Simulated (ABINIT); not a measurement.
# Excitons of CdSe (Cadmoselite): kernels and approximations, part 3 of 3

Wanted: excitons and ε₂ of CdSe (Cadmoselite), with cost.

ABINIT 10.8.3; PBE and many-body steps on it, plane waves. Known limits of the many-body steps: not at the basis limit; mesh may overstate the screening; no spin-orbit coupling; coarse k mesh; bindings not settled in the k mesh.

So far. Step 11 (Empty states on the mesh, 6×6×4 mesh, 60 bands): On this mesh the gap is 1.114 eV.

The database entry behind the starting cell differs from later determinations by our own check (inner coordinate of an old entry), so it need not match the best structure at ambient conditions.

### Step 12. Denser, shifted k mesh (6×6×4)

This step: Bethe-Salpeter equation on PBE with a scissors shift, plane waves, norm-conserving pseudopotentials.

run.abi

```
acell 3*1.0 Angstrom
rprim 
  4.300000000016 -0.000000000004 0.000000000000
  -2.150000000005 3.723909236288 0.000000000000
  0.000000000000 0.000000000000 7.020000000000
ntypat 2
znucl 48 34
natom 4
typat 1 1 2 2
xred 
  0.333333333333 0.666666666667 0.000000000000
  0.666666666667 0.333333333333 0.500000000000
  0.333333333333 0.666666666667 0.385000000000
  0.666666666667 0.333333333333 0.885000000000
pp_dirpath "pseudos"
pseudos "Cd.upf, Se.upf"
ecut 48
ngkpt 6 6 4
nshiftk 1
shiftk 0.11 0.21 0.31
kptopt 3
chksymbreak 0
istwfk *1
occopt 1
irdwfk 1
optdriver 99
bs_calctype 1
mbpt_sciss 0.521 eV
bs_loband 39
nband 49
bs_exchange_term 1
bs_coulomb_term 21
bs_coupling 0
bs_algorithm 2
bs_freq_mesh 0 8 0.05 eV
zcut 0.15 eV
ecuteps 3
ecutwfn 24
inclvkb 2
mdf_epsinf 49.14
irdden 1
bs_haydock_niter 300
bs_haydock_tol -0.02 0
indata_prefix "in"
outdata_prefix "out"
tmpdata_prefix "tmp"
```

On the command line:

```console
OMP_NUM_THREADS=1 mpirun -n 8 abinit run.abi > log
```

Numbers of over 12 decimals in the logs are rounded to 6 here.

The log of the run:

```text
.Version 10.8.3 of ABINIT. v10.8.2 released Aug 2026.

 Symmetries : space group P6_3 m c (#186); Bravais hP (primitive hexag.)
[... echo of the input left out ...]
== DATASET  1 ==================================================================
-   mpi_nproc: 8, omp_nthreads: 1 (-1 if OMP is not activated)

--- !DatasetInfo
iteration_state: {dtset: 1, }
dimensions: {natom: 4, nkpt: 144, mband: 49, nsppol: 1, nspinor: 1, nspden: 1, mpw: 4290, }
cutoff_energies: {ecut:  24.0, pawecutdg:  -1.0, }
[...]
0.0500   6.9553   0.0132   6.1495   0.0061   6.2503   0.0067
   0.1000   6.9617   0.0266   6.1525   0.0123   6.2536   0.0135
[...]
0.4000   7.0973   0.1233   6.2145   0.0521   6.3216   0.0573
   0.4500   7.1391   0.1453   6.2327   0.0596   6.3417   0.0657

== END DATASET(S) ==============================================================
================================================================================

 -outvars: echo values of variables after computation  --------
           etotal      0.0000000000E+00
            nband          49
             nkpt         144
          spgroup         186
 [... the other variables as echoed above ...]

 Calculation completed.
```

Run time: 12 min. Hardware: 8 MPI ranks of Arm Neoverse N1, shared host; peak memory 12 GiB.

Numbers from this step:

```yaml
direct_gap_of_the_transition_levels: 1.635 eV
transitions_in_the_window: 4320
coulomb_term_of_one_mesh_cell: 0.03290 eV
```

### Step 13. Window without empty bands

run.abi, as its differences from that of step 12:

```diff
@@ -17,6 +17,6 @@
 ecut 48
-ngkpt 6 6 4
+ngkpt 3 3 2
 nshiftk 1
-shiftk 0.11 0.21 0.31
-kptopt 3
+shiftk 0 0 0
+kptopt 1
 chksymbreak 0
@@ -28,17 +28,14 @@
 mbpt_sciss 0.521 eV
-bs_loband 39
-nband 49
+bs_loband 40
+nband 44
 bs_exchange_term 1
-bs_coulomb_term 21
+bs_coulomb_term 11
 bs_coupling 0
-bs_algorithm 2
-bs_freq_mesh 0 8 0.05 eV
+bs_algorithm 1
+bs_freq_mesh 0 4 0.05 eV
 zcut 0.15 eV
-ecuteps 3
+ecuteps 3.6
 ecutwfn 24
 inclvkb 2
-mdf_epsinf 49.14
-irdden 1
-bs_haydock_niter 300
-bs_haydock_tol -0.02 0
+irdscr 1
 indata_prefix "in"
```

The log of the run:

```text
.Version 10.8.3 of ABINIT. v10.8.2 released Aug 2026.

 Symmetries : space group P6_3 m c (#186); Bravais hP (primitive hexag.)
================================================================================
 Values of the parameters that define the memory need of the present run
     intxc =       0    ionmov =       0      iscf =       7    lmnmax =       6
     lnmax =       6     mgfft =      60  mpssoang =       3    mqgrid =    3001
     natom =       4  nloc_mem =       1    nspden =       1   nspinor =       1
    nsppol =       1      nsym =      12    n1xccc =    2501    ntypat =       2
    occopt =       1   xclevel =       2
-    mband =          44        mffmem =           1         mkmem =           1
       mpw =        4281          nfft =       77760          nkpt =           6
================================================================================
  Rough estimation (10% accuracy) of disk space for files :
================================================================================

--------------------------------------------------------------------------------
------------- Echo of variables that govern the present computation ------------
--------------------------------------------------------------------------------
 -outvars: echo values of preprocessed input variables --------
            acell      1.8897261259E+00  1.8897261259E+00  1.8897261259E+00 Bohr

     bs_algorithm           1
     bs_freq_mesh      0.00000000E+00  1.46997289E-01  1.83746611E-03 Hartree
        bs_loband          40
      chksymbreak           0
             ecut      2.40000000E+01 Hartree
          ecuteps      3.60000000E+00 Hartree
          ecutwfn      2.40000000E+01 Hartree
-          fftalg         312
           irdscr           1
[...]
- 48.00000  20.00000  171031                  znucl, zion, pspdat
12 -101130 2 -1 1368                          pspcod,pspxc,lmax,lloc,mmax
     nproj     2     2     2
  pspatm : epsatm=   19.67729986
         --- l  ekb(1:nproj) -->
[...]
pspatm: atomic psp has been read  and splines computed

- Se Generated using ONCVPSP code by D. R. Hamann
- 34.00000  24.00000  171031                  znucl, zion, pspdat
12 -101130 2 -1 1214                          pspcod,pspxc,lmax,lloc,mmax
     nproj     2     2     2
  pspatm : epsatm=   25.39064422
         --- l  ekb(1:nproj) -->
[...]
1   -7.179526   -2.430107
             2  -10.025082   -4.447563
 pspatm: atomic psp has been read  and splines computed

   7.93195816E+03                                ecore*ucvol(ha*bohr**3)
--------------------------------------------------------------------------------

 ==== K-mesh for the wavefunctions ====
 Number of points in the irreducible wedge :     6
 Reduced coordinates and weights :

     1)     0.00000000E+00  0.00000000E+00  0.00000000E+00       0.05556
     2)     3.33333333E-01  0.00000000E+00  0.00000000E+00       0.33333
     3)     3.33333333E-01  3.33333333E-01  0.00000000E+00       0.11111
[...]
Together with 12 symmetry operations and time-reversal symmetry
 yields    18 points in the full Brillouin Zone.

 ==== Q-mesh for the screening function ====
 Number of points in the irreducible wedge :     6
 Reduced coordinates and weights :

[...]
5)     3.33333333E-01  0.00000000E+00  5.00000000E-01       0.33333
     6)     3.33333333E-01  3.33333333E-01  5.00000000E-01       0.11111

 Together with 12 symmetry operations and time-reversal symmetry
 yields    18 points in the full Brillouin Zone.

--- !ERROR
message: |
    BSp%nbnds cannot be smaller than homo
    while BSp%nbnds = 44 and Dtset%nelect =    88.00

--- !ERROR
message: |
    BSp%nbnds cannot be smaller than homo
    while BSp%nbnds = 44 and Dtset%nelect =    88.00

--- from the log ---
BSp%nbnds cannot be smaller than homo
    while BSp%nbnds = 44 and Dtset%nelect =    88.00
```

The job ended after 3 s (8 MPI ranks; peak memory 0.06 GiB).

The run stopped with an error after 3 s.

The program's words: BSp%nbnds cannot be smaller than homo while BSp%nbnds = 44 and Dtset%nelect =    88.00

The fault put into this input: window without empty bands.

### Step 14. The runs together

Times are wall times on 8 MPI ranks of Arm Neoverse N1, shared host, good to a factor of about two.

```
                           run   mesh  transitions  broadening (eV)  direct gap (eV)  lowest state (eV)  binding (eV)  mesh cell's term (eV)  tallest peak (eV)  height    time
                      excitons  3×3×2          432             0.15            1.198              1.142         0.056                  0.066               1.15     112    19 s
    triplet (no exchange term)  3×3×2          216             0.15            1.198              1.117         0.081                  0.066                  -       -   9.8 s
           beyond Tamm-Dancoff  3×3×2          216             0.15            1.198              1.140         0.058                  0.066               1.15     109    13 s
               model screening  3×3×2          432             0.15            1.198                  -             -                  0.066               1.15     104    20 s
        shifted k mesh (3×3×2)  3×3×2          648             0.15            2.342                  -             -                  0.066               4.40    12.1    33 s
denser, shifted k mesh (6×6×4)  6×6×4         4320             0.15            1.635                  -             -                  0.033               4.30    8.89  12 min
```

### Step 15. What came out

| Item | Value |
| --- | --- |
| excitons | lowest state 1.142 eV (not settled in the k mesh) |
| triplet (no exchange term) | lowest state 1.117 eV (not settled in the k mesh) |
| beyond Tamm-Dancoff | lowest state 1.140 eV (not settled in the k mesh) |
| model screening | tallest peak 1.1 eV |
| shifted k mesh (3×3×2) | tallest peak 4.4 eV |
| denser, shifted k mesh (6×6×4) | tallest peak 4.3 eV |

What this shows: On the 3×3×2 mesh the lowest exciton lies at 1.142 eV, 0.056 eV below the direct gap; one cell of the mesh carries a screened Coulomb term of 0.07 eV by a cubic estimate, rough for this lattice, so this binding is not shown settled. Triplet (no exchange term), against «excitons (3×3×2)»: the lowest state moves by −0.025 eV (keys changed: nband, bs_exchange_term and bs_freq_mesh). Triplets are dark. Beyond Tamm-Dancoff, against «excitons (3×3×2)»: the lowest state stays within 0.01 eV (keys changed: nband, bs_coupling and bs_freq_mesh). Model screening, against «excitons (3×3×2)»: the tallest peak stays (keys changed: bs_coulomb_term, bs_algorithm, irdscr, mdf_epsinf, irdden, bs_haydock_niter and bs_haydock_tol). Shifted k mesh (3×3×2), against «model screening (3×3×2)»: the tallest peak goes from 1.15 eV to 4.40 eV (keys changed: shiftk, kptopt, nband, bs_freq_mesh and ecuteps). Denser, shifted k mesh (6×6×4), against «shifted k mesh (3×3×2)»: the tallest peak goes from 4.40 eV to 4.30 eV (keys changed: ngkpt, nband and the band window). For «beyond Tamm-Dancoff» the program prints the energy to 0.01 eV alone, so further digits and smaller shifts mean nothing. A rigid shift treats all transitions alike. In the G0W0 table the openings from the upper filled bands to the empty bands at the same k run from +0.52 to +0.66 eV (median +0.59), where the shift is +0.52 eV, so peaks stand off by such differences. Lines within a few meV of each other can be one level split by numerical noise, or distinct levels. Screening is static and electronic alone, and only transitions inside the band window count. The 3×3×2 mesh is coarse for this cell, which bears on the long-range parts of exchange and screening. The many-body steps are scalar-relativistic: spin-orbit coupling is not in them.

[Paths, hosts, dates, memory and timing lines, banners, echoed tables and standing remarks are left out of the program output.]

[Logs are printed without paths, hosts, clocks, repeated set-up lines and the standing remarks that a program may print on its own settings, such as how far it seeks lower states.]

[Runs of the session that timed out or met a known fault of the program may be left out.]

[Hosts, paths, dates, database ids (printed as entryN), source tags and the programs' standing remarks are cut or masked in the printed files.]

[G0W0 gaps are taken among the corrected bands and points alone; a level outside them can change the order at an edge.]

[Where the unnamed code stands beside ABINIT at settings called matched, ABINIT's density can come from a denser mesh and the files from another edition; pairs whose starting gaps differed by over 0.03 eV were left out, so agreement reads better than it is.]
